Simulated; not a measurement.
# InP (F-43m): G0W0 under other settings

A base run on InP (F-43m), then changed inputs.

Main program and level: unnamed code; G0W0 on PBE, plane waves, PAW; PAW set soft_1.

### Step 1. The structure

It takes space group F-43m (No. 216, cubic). The conventional cell has a = 5.869 Å, b = 5.869 Å, c = 5.869 Å, α = 90.00°, β = 90.00°, γ = 90.00°. In has 4 P at 2.54 Å nearest. Nearest to P lie 4 In at 2.54 Å. Farther neighbours are not listed.

The cell and positions come from the Crystallography Open Database and are kept as given unless a step says otherwise.

### Step 2. The base run: 4×4×4 mesh, 114 empty bands, screening to 100 eV, PAW set soft_1 files

G0W0 replaces the xc potential by the self-energy, built once from these orbitals. Only a window of levels is corrected, while the sums run over the empty bands that the input names. This step takes PAW set soft_1 files.

File input.yaml:

```yaml
crystal:
  lattice:
    - [0.0, 2.93435, 2.93435]
    - [2.93435, 0.0, 2.93435]
    - [2.93435, 2.93435, 0.0]
  atoms:
    - { symbol: In, position: [0.0, 0.0, 0.0] }
    - { symbol: P, position: [0.25, 0.25, 0.25] }
kpoints:
  mp_grid: { grid: [4, 4, 4] }
hamiltonian:
  xc: pbe
  pseudopotentials: { kind: paw, paw: { folder: soft_1 } }
scf:
  occupations: { method: fixed }
gw:
  n_empty_bands: 114
  ecut_chi: 100
  qp_bands: [v2, c2]
  qp_kpoints: band_edges
  screening: { model: contour_deformation }
```

Command:

```console
> dft run input.yaml --threads 3 --pin off --max-ram 92160MiB --backend cuda --events-out ev --progress --plain --runs-dir out --devices 1 --max-vram 13GiB
```

Numbers of over 12 decimals in the logs are rounded to 6 here.

What it wrote:

```text
GPUs: using 1 of 1 available (devices: 1).
Engine: dft, x86_64-unknown-linux-gnu
Pseudopotentials: kind: paw
Pseudopotential: In, paw, valence charge 13, recommended cutoff 420 eV (normal), soft_1/In.paw
Pseudopotential: P, paw, valence charge 5, recommended cutoff 420 eV (normal), soft_1/P.paw
Functional definition: PBE
  parameter kappa = 0.804
  parameter beta = 0.066725
  exchange = pbe_x(kappa = kappa, mu = beta*pi^2/3)
  correlation = pbe_c(beta = beta)
device memory: the entry about to start is reckoned to put 0.8 GiB on a device that reports 48.8 GiB free (of which the cap on the GPU budget leaves the run 13.0 GiB)
GPU FFT provider: cuFFT
GPU libraries: cuBLAS 13.8.2, cuFFT 12.4.0, cuSOLVER 12.3.4
Crystal: 2 atoms, lattice volume = 50.532 Å³
Basis set: ecut = 420 eV, 965 PW (Γ)
Bands: 13, of which v1, the nominal top of the filled ones, is band 9 counted from 1 (8 counted from 0)
Symmetry: 24 space group operations
Space group: F-43m (ITA 216), of the structure as read, at distance tolerance 3.7e-5 Å
k-points: 8 of 64 (time reversal used)
Non-local potential: In, projectors of the file, l = 0: 2, l = 1: 2, l = 2: 2, l = 3: 1
Non-local potential: P, projectors of the file, l = 0: 2, l = 1: 2, l = 2: 1
PAW form: soft (Blöchl's): semilocal exchange-correlation on the pseudo side does not see the compensation charge
PAW one-centre angular grid: In, 590 points (default); XC on 64 Gauss nodes
PAW one-centre angular grid: P, 110 points (default); XC on 64 Gauss nodes
Initial density: superposition of atomic densities (chi_scale 0.1, normalization cell, long waves kept (reshape's long-wave potential 0.00 eV rms))
Initial wavefunctions: pseudopotential atomic-orbital guess
GPU buffer pool allocated for 27000 grid points (all kernels)
GPU transforms: local potential and band sums: pruned to the plane-wave sphere, on 27×27×27
Functional: x = pbe(κ = 0.804, μ = 0.219515), c = pbe(β = 0.066725)
SCF iter   1: F=—  HF=-6354.195331 eV  |F-HF|=—  |Δ(HF+E_count)|=         —  Δρ=3.59e-2  dr2=9.60e-1  ethr=3.10e-3  ⟨swp⟩=5.0  Hψ=565  notcnv=0  defer=11
preconditioner: auto → none  [insulator: Δε(μ)=0.973 eV  Ē_g=14.435 eV  n_scr=14 (ndim 8)  ℏωp=22.2 eV  f_vac=0.000  ε∞_Penn≈3.4]
SCF iter   2: F=—  HF=-6353.952275 eV  |F-HF|=—  |Δ(HF+E_count)|=   2.43e-1  Δρ=1.65e-2  dr2=9.73e-2  ethr=3.10e-3  ⟨swp⟩=3.1  Hψ=232  notcnv=0  defer=10
SCF iter   3: F=—  HF=-6353.943902 eV  |F-HF|=—  |Δ(HF+E_count)|=   8.37e-3  Δρ=6.57e-3  dr2=1.57e-2  ethr=5.41e-4  ⟨swp⟩=2.9  Hψ=181  notcnv=0  defer=12
SCF iter   4: F=—  HF=-6353.944594 eV  |F-HF|=—  |Δ(HF+E_count)|=   6.92e-4  Δρ=1.10e-3  dr2=4.30e-4  ethr=8.70e-5  ⟨swp⟩=3.6  Hψ=201  notcnv=0  defer=12
[...]
E_nonlocal   = 359.649910
  E_hartree    = 535.467426
  E_xc         = -215.485278
  E_vxc        = -150.017733  (∫ρ·V_xc dr)
  E_paw        = -4768.707758  (= ΣΔE_a)
  E_vpaw       = -286.655965  (= ΣTr[D̂ρ^β])
  E_aug_tail   = 0.000148  (compensation charges beyond the density's cutoff)
  E_ewald      = -1219.106662
  E_smearing   = -0.000000  (= −TS)
  E_closure    = 0.000000  (closes the sum)
  Σ components = -6353.944518   (vs F -6353.944518, Δ=0.00e0)
--- Band table (eV; the first three rows and the last of 8) ---
  k-point 0: bands = [... 5 lower, -4.4707, 7.0244, 7.0244, 7.0244, 7.7032, 11.0824, 11.0824, 11.0824]
  k-point 1: bands = [... 5 lower, -3.7977, 3.5794, 6.4669, 6.4669, 8.7915, 11.7822, 11.7822, 12.3239]
  k-point 2: bands = [... 5 lower, -2.7550, 1.2952, 6.0530, 6.0530, 8.4970, 11.8028, 11.8028, 14.1069]
  k-point 7: bands = [... 5 lower, -2.0233, 1.4178, 4.0771, 4.1163, 11.2988, 11.3753, 12.5556, 13.2142]
--- G₀W₀: contour deformation, 7 samples at zero and on the imaginary axis and 2 off it, 64 q-points, 114 empty bands' worth ---
  eigenvalues of the whole cell's RPA ε∞ on this k-mesh (on a slab, of 1 + 4πα/V) = 47.1678, 47.1678, 47.1678; static W/v taken at q = 0 is 0.021201
  bands read: the sum over 123 bands ends inside a degenerate multiplet in 3 slots, whose members it reads at an even weight; the widest, k=0: bands 122 to 124 (counted from 1) at 2/3 each
  gw.qp_kpoints: band_edges: 6 of 8 stored k-points solved, in 1 pass; an edge of the gap read off the rows below is read off those points alone
    valence top: of the k-points left out ik 5 came nearest to being solved in a further pass, in band 9 (counted from 1, as in the quasiparticle table): it holds the edge there only if its correction is more favourable than any solved in that band by at least 1.026 eV; those differ by 0.140 eV
    conduction bottom: of the k-points left out ik 4 came nearest to being solved in a further pass, in band 10 (counted from 1, as in the quasiparticle table): it holds the edge there only if its correction is more favourable than any solved in that band by at least 1.582 eV; those differ by 0.273 eV
    ik  band        ε_KS         Σx   Σc(E_QP)       V_xc       Z   E_QP_lin       E_QP  E_QP is
     0     8      7.0244   -16.9005     1.4935   -15.0680  0.7336     6.6798     6.6854  root
     0     9      7.0244   -16.9005     1.4935   -15.0680  0.7336     6.6798     6.6854  root
     0    10      7.7032    -9.9811    -3.9331   -14.0723  0.7538     7.8624     7.8614  root
     0    11     11.0824    -7.0394    -4.3672   -11.5529  0.7455    11.2297    11.2287  root
     1     8      6.4669   -16.4446     1.6421   -14.4281  0.7315     6.0851     6.0925  root
     1     9      6.4669   -16.4446     1.6421   -14.4281  0.7315     6.0851     6.0925  root
     1    10      8.7915    -8.8168    -4.0416   -12.9997  0.7527     8.9337     8.9329  root
     1    11     11.7822    -7.0653    -4.5719   -11.7924  0.7409    11.9385    11.9375  root
[...]
7     8      4.0771   -15.3071     2.4638   -12.3513  0.7002     3.5698     3.5851  root
     7     9      4.1163   -14.6256     2.3261   -11.8208  0.7031     3.6208     3.6375  root
     7    10     11.2988    -6.9539    -4.2686   -11.2150  0.7406    11.2912    11.2912  root
     7    11     11.3753    -9.0184    -4.8752   -14.1990  0.7169    11.6852    11.6807  root
[key lines of the parts left out:]
SCF converged after 7 iterations
Free energy (F): -6353.944518 eV
Fermi energy:    7.024351 eV
```

The job ended after 13 s (1 × NVIDIA H100 80GB HBM3 (shared by 6 runs) with 3 threads of AMD EPYC 7R13 (Zen 3), shared host; peak memory 1 GiB).

In the SCF lines HF is the Harris–Foulkes energy and dr2 the Hartree energy of the density residual, in eV; the loop may stop once dr2 is under the threshold and the program's other checks hold. Hψ counts applications of the Hamiltonian.

Numbers from this step:

| Quantity | Value |
| --- | --- |
| bands summed | 123 |
| RPA ε∞ on this mesh (eigenvalues) | 47.17, 47.17, 47.17 |
| plane waves in the screening matrix | 113 |
| q-points in the mesh | 64 |
| G0W0 gap on the mesh | 1.176 eV |
| k of the valence top | 0, 0, 0 |
| k of the conduction bottom | 0, 0, 0 |
| starting gap on the mesh | 0.6788 eV |
| Z at the valence top | 0.7336 |
| Z at the conduction bottom | 0.7538 |
| least direct G0W0 gap on the computed points | 1.176 eV |

The gap on the mesh goes from 0.68 eV to 1.18 eV, a correction of +0.50 eV. Between the two edge states, bare exchange in place of the xc potential would open the gap by 5.92 eV, and correlation takes back 5.43 eV.

### Step 3. Variant: potentials

Other atomic data (norm-conserving) test the pseudisation: the cutoff goes from 420 to 952.399 eV, with the same valence electrons.

This step: G0W0 on PBE, plane waves, norm-conserving pseudopotentials.

Edit input.yaml of step 2 so:

```diff
@@ -12,3 +12,3 @@
   xc: pbe
-  pseudopotentials: { kind: paw, paw: { folder: soft_1 } }
+  pseudopotentials: { kind: nc }
 scf:
```

What it wrote:

```text
GPUs: using 1 of 1 available (devices: 1).
[...]
GPU FFT provider: cuFFT
GPU libraries: cuBLAS 13.8.2, cuFFT 12.4.0, cuSOLVER 12.3.4
Crystal: 2 atoms, lattice volume = 50.532 Å³
Basis set: ecut = 952.398519 eV, 3383 PW (Γ)
Bands: 13, of which v1, the nominal top of the filled ones, is band 9 counted from 1 (8 counted from 0)
Symmetry: 24 space group operations
[...]
k-points: 8 of 64 (time reversal used)
[...]
GPU buffer pool allocated for 91125 grid points (all kernels)
[...]
SCF iter   1: F=—  HF=-1996.683278 eV  |F-HF|=—  |Δ(HF+E_count)|=         —  Δρ=3.46e-2  dr2=9.67e-1  ethr=3.10e-3  ⟨swp⟩=5.2  Hψ=562  notcnv=0  defer=12
[...]
SCF iter   7: F=-1996.434214 eV  HF=-1996.434214 eV  |F-HF|=1.53e-8  |Δ(HF+E_count)|=   1.77e-7  Δρ=1.63e-5  dr2=8.28e-8  ethr=5.56e-10  ⟨swp⟩=11.1  Hψ=728  notcnv=0
SCF 1 converged in 7 iterations: F = -1996.434214 eV  dr2 = 8.28e-8
[...]
0     8      7.1414   -16.8966     1.5007   -15.0600  0.7334     6.8000     6.8056  root
     0     9      7.1414   -16.8966     1.5007   -15.0600  0.7334     6.8000     6.8056  root
     0    10      7.8125   -10.0186    -3.9253   -14.1174  0.7536     7.9871     7.9859  root
     0    11     11.2098    -7.0424    -4.3705   -11.5651  0.7452    11.3632    11.3621  root
     1     8      6.5856   -16.4354     1.6485   -14.4168  0.7313     6.2082     6.2155  root
     1     9      6.5856   -16.4354     1.6485   -14.4168  0.7313     6.2082     6.2155  root
     1    10      8.9064    -8.8340    -4.0368   -13.0244  0.7525     9.0610     9.0600  root
     1    11     11.9075    -7.0703    -4.5745   -11.8061  0.7404    12.0700    12.0688  root
[...]
7     8      4.1960   -15.2810     2.4694   -12.3242  0.6996     3.6935     3.7086  root
     7     9      4.2369   -14.5916     2.3295   -11.7904  0.7027     3.7490     3.7652  root
     7    10     11.4161    -6.9468    -4.2679   -11.2099  0.7403    11.4113    11.4113  root
     7    11     11.4910    -9.0349    -4.8724   -14.2257  0.7173    11.8143    11.8094  root
[key lines of the parts left out:]
SCF converged after 7 iterations
Free energy (F): -1996.434214 eV
Fermi energy:    7.141383 eV
```

The job ended after 15 s (1 × NVIDIA H100 80GB HBM3 (shared by 6 runs) with 3 threads; peak memory 1.1 GiB; 6.4 s of CPU time).

The G0W0 gap on the mesh is 1.180 eV.

Against the base:

| setting | base | variant |
| --- | --- | --- |
| files | PAW set soft_1 | norm-conserving |

| quantity | variant | base |
| --- | --- | --- |
| starting gap on the mesh | 0.671 | 0.679 |
| G0W0 gap on the mesh | 1.180 | 1.176 |
| least direct G0W0 gap on the computed points | 1.180 | 1.176 |
| Z at the valence top | 0.733 | 0.734 |
| Z at the conduction bottom | 0.754 | 0.754 |

### Step 4. Variant: potentials

This step: G0W0 on PBE, plane waves, PAW.

Edit input.yaml of step 3 so:

```diff
@@ -12,3 +12,3 @@
   xc: pbe
-  pseudopotentials: { kind: nc }
+  pseudopotentials: { kind: paw, source: dft }
 scf:
```

What it wrote:

```text
GPUs: using 1 of 1 available (devices: 1).
[...]
GPU FFT provider: cuFFT
GPU libraries: cuBLAS 13.8.2, cuFFT 12.4.0, cuSOLVER 12.3.4
Crystal: 2 atoms, lattice volume = 50.532 Å³
Basis set: ecut = 710 eV, 2109 PW (Γ)
Bands: 17, of which v1, the nominal top of the filled ones, is band 13 counted from 1 (12 counted from 0)
Symmetry: 24 space group operations
[...]
k-points: 8 of 64 (time reversal used)
[...]
GPU buffer pool allocated for 91125 grid points (all kernels)
[...]
SCF iter   1: F=—  HF=-9723.493188 eV  |F-HF|=—  |Δ(HF+E_count)|=         —  Δρ=3.51e-2  dr2=9.40e-1  ethr=3.10e-3  ⟨swp⟩=5.0  Hψ=622  notcnv=0  defer=11
[...]
SCF iter   7: F=-9723.254510 eV  HF=-9723.254510 eV  |F-HF|=4.12e-9  |Δ(HF+E_count)|=   2.52e-7  Δρ=6.38e-6  dr2=1.11e-8  ethr=3.85e-10  ⟨swp⟩=6.1  Hψ=644  notcnv=0
SCF 1 converged in 7 iterations: F = -9723.254510 eV  dr2 = 1.11e-8
[...]
0    12      7.9962   -16.8978     1.5144   -15.0680  0.7338     7.6761     7.6809  root
     0    13      7.9962   -16.8978     1.5144   -15.0680  0.7338     7.6761     7.6809  root
     0    14      8.6759   -10.0073    -3.9271   -14.0872  0.7538     8.8296     8.8287  root
     0    15     12.0567    -7.0288    -4.3772   -11.5471  0.7456    12.1987    12.1978  root
     1    12      7.4391   -16.4424     1.6572   -14.4283  0.7317     7.0757     7.0823  root
     1    13      7.4391   -16.4424     1.6572   -14.4283  0.7317     7.0757     7.0823  root
     1    14      9.7648    -8.8260    -4.0388   -13.0053  0.7527     9.9062     9.9054  root
     1    15     12.7563    -7.0571    -4.5772   -11.7885  0.7396    12.9116    12.9106  root
[...]
7    12      5.0499   -15.3063     2.4705   -12.3528  0.7005     4.5539     4.5668  root
     7    13      5.0894   -14.6278     2.3262   -11.8244  0.7037     4.5961     4.6122  root
     7    14     12.2719    -6.9555    -4.2572   -11.2190  0.7414    12.2783    12.2783  root
     7    15     12.3490    -9.0155    -4.8679   -14.1981  0.7180    12.6677    12.6637  root
[key lines of the parts left out:]
SCF converged after 7 iterations
Free energy (F): -9723.254510 eV
Fermi energy:    7.996185 eV
```

Elapsed: 14 s, on 1 × NVIDIA H100 80GB HBM3 (shared by 6 runs) with 3 threads; peak memory 1.1 GiB.

The G0W0 gap on the mesh is 1.148 eV.

Against the base:

| setting | base | variant |
| --- | --- | --- |
| files | PAW set soft_1 | hard PAW |

| quantity | variant | base |
| --- | --- | --- |
| starting gap on the mesh | 0.680 | 0.679 |
| G0W0 gap on the mesh | 1.148 | 1.176 |
| least direct G0W0 gap on the computed points | 1.148 | 1.176 |
| Z at the valence top | 0.734 | 0.734 |
| Z at the conduction bottom | 0.754 | 0.754 |

### Step 5. Variant: frequency model

A plasmon pole stands in for the full frequency dependence of the screening; this run shows what that costs in accuracy.

This step: G0W0 on PBE, plane waves, PAW; PAW set soft_1.

input.yaml, the sections that differ from step 4:

```yaml
hamiltonian:
  xc: pbe
  pseudopotentials: { kind: paw, paw: { folder: soft_1 } }
gw:
  n_empty_bands: 114
  ecut_chi: 100
  qp_bands: [v2, c2]
  qp_kpoints: band_edges
  screening: { model: godby_needs }
# crystal, kpoints, scf: as in step 4
```

What it wrote:

```text
GPUs: using 1 of 1 available (devices: 1).
[...]
GPU FFT provider: cuFFT
GPU libraries: cuBLAS 13.8.2, cuFFT 12.4.0, cuSOLVER 12.3.4
Crystal: 2 atoms, lattice volume = 50.532 Å³
Basis set: ecut = 420 eV, 965 PW (Γ)
Bands: 13, of which v1, the nominal top of the filled ones, is band 9 counted from 1 (8 counted from 0)
Symmetry: 24 space group operations
[...]
k-points: 8 of 64 (time reversal used)
[...]
GPU buffer pool allocated for 27000 grid points (all kernels)
[...]
SCF iter   1: F=—  HF=-6354.195331 eV  |F-HF|=—  |Δ(HF+E_count)|=         —  Δρ=3.59e-2  dr2=9.60e-1  ethr=3.10e-3  ⟨swp⟩=5.0  Hψ=565  notcnv=0  defer=11
[...]
SCF iter   7: F=-6353.944518 eV  HF=-6353.944518 eV  |F-HF|=1.76e-9  |Δ(HF+E_count)|=   8.17e-8  Δρ=2.67e-6  dr2=3.45e-9  ethr=5.56e-10  ⟨swp⟩=6.1  Hψ=511  notcnv=0
SCF 1 converged in 7 iterations: F = -6353.944518 eV  dr2 = 3.45e-9
[...]
0     8      7.0244   -16.9005     1.4777   -15.0680  0.7702     6.6688     6.6695  root
     0     9      7.0244   -16.9005     1.4777   -15.0680  0.7702     6.6688     6.6695  root
     0    10      7.7032    -9.9811    -3.8952   -14.0723  0.7873     7.8995     7.8992  root
     0    11     11.0824    -7.0394    -4.3283   -11.5529  0.7910    11.2677    11.2676  root
     1     8      6.4669   -16.4446     1.6198   -14.4281  0.7702     6.0692     6.0702  root
     1     9      6.4669   -16.4446     1.6198   -14.4281  0.7702     6.0692     6.0702  root
     1    10      8.7915    -8.8168    -3.9996   -12.9997  0.7883     8.9751     8.9748  root
     1    11     11.7822    -7.0653    -4.5295   -11.7924  0.7852    11.9801    11.9798  root
[...]
7     8      4.0771   -15.3071     2.3654   -12.3513  0.7625     3.4831     3.4867  root
     7     9      4.1163   -14.6256     2.2147   -11.8208  0.7668     3.5235     3.5261  root
     7    10     11.2988    -6.9539    -4.2906   -11.2150  0.7850    11.2692    11.2692  root
     7    11     11.3753    -9.0184    -4.7752   -14.1990  0.7703    11.7821    11.7808  root
[key lines of the parts left out:]
SCF converged after 7 iterations
Free energy (F): -6353.944518 eV
Fermi energy:    7.024351 eV
```

The job ended after 10 s (1 × NVIDIA H100 80GB HBM3 (shared by 6 runs) with 3 threads; peak memory 1 GiB).

The G0W0 gap on the mesh is 1.230 eV.

Against the base:

| setting | base | variant |
| --- | --- | --- |
| frequency model | contour deformation | plasmon pole |

| quantity | variant | base |
| --- | --- | --- |
| starting gap on the mesh | 0.679 | 0.679 |
| G0W0 gap on the mesh | 1.230 | 1.176 |
| least direct G0W0 gap on the computed points | 1.230 | 1.176 |
| Z at the valence top | 0.770 | 0.734 |
| Z at the conduction bottom | 0.787 | 0.754 |

### Step 6. Outcome

| Property | Result |
| --- | --- |
| base | 1.18 eV, 13 s |
| potentials | 1.18 eV, 15 s |
| potentials | 1.15 eV, 14 s |
| frequency model | 1.23 eV, 10 s |

In words: Potentials: the gap moves by +0.004 eV (the plane-wave cutoff goes from 420 to 952.399 eV). Potentials: the gap moves by −0.03 eV (the plane-wave cutoff goes from 420 to 710 eV). Frequency model: the gap moves by +0.05 eV. All runs here use a coarse mesh and modest cutoffs; they test settings and are not final values. The 4×4×4 mesh is coarse for this cell (its supercell is 17 Å along the shortest edge). The RPA ε∞ on it, from the PBE start, is 47.17; such meshes misread the long-range screening, most where the gap is narrow. The RPA ε∞ on this mesh reaches over 25; with a narrow direct gap a coarse mesh can overstate it, and the correction is then too small. The many-body steps are scalar-relativistic: spin-orbit coupling is not in them.

[Paths, hosts, dates, memory and timing lines, banners, echoed tables and standing remarks are left out of the program output.]

[Logs are printed without paths, hosts, clocks, repeated set-up lines and the standing remarks that a program may print on its own settings, such as how far it seeks lower states.]

[Runs of the session that timed out or met a known fault of the program may be left out.]

[Cells called generated may have been cut or substituted from an entry of the Crystallography Open Database or the Materials Project.]

[Hosts, paths, dates, database ids (printed as entryN), source tags and the programs' standing remarks are cut or masked in the printed files.]
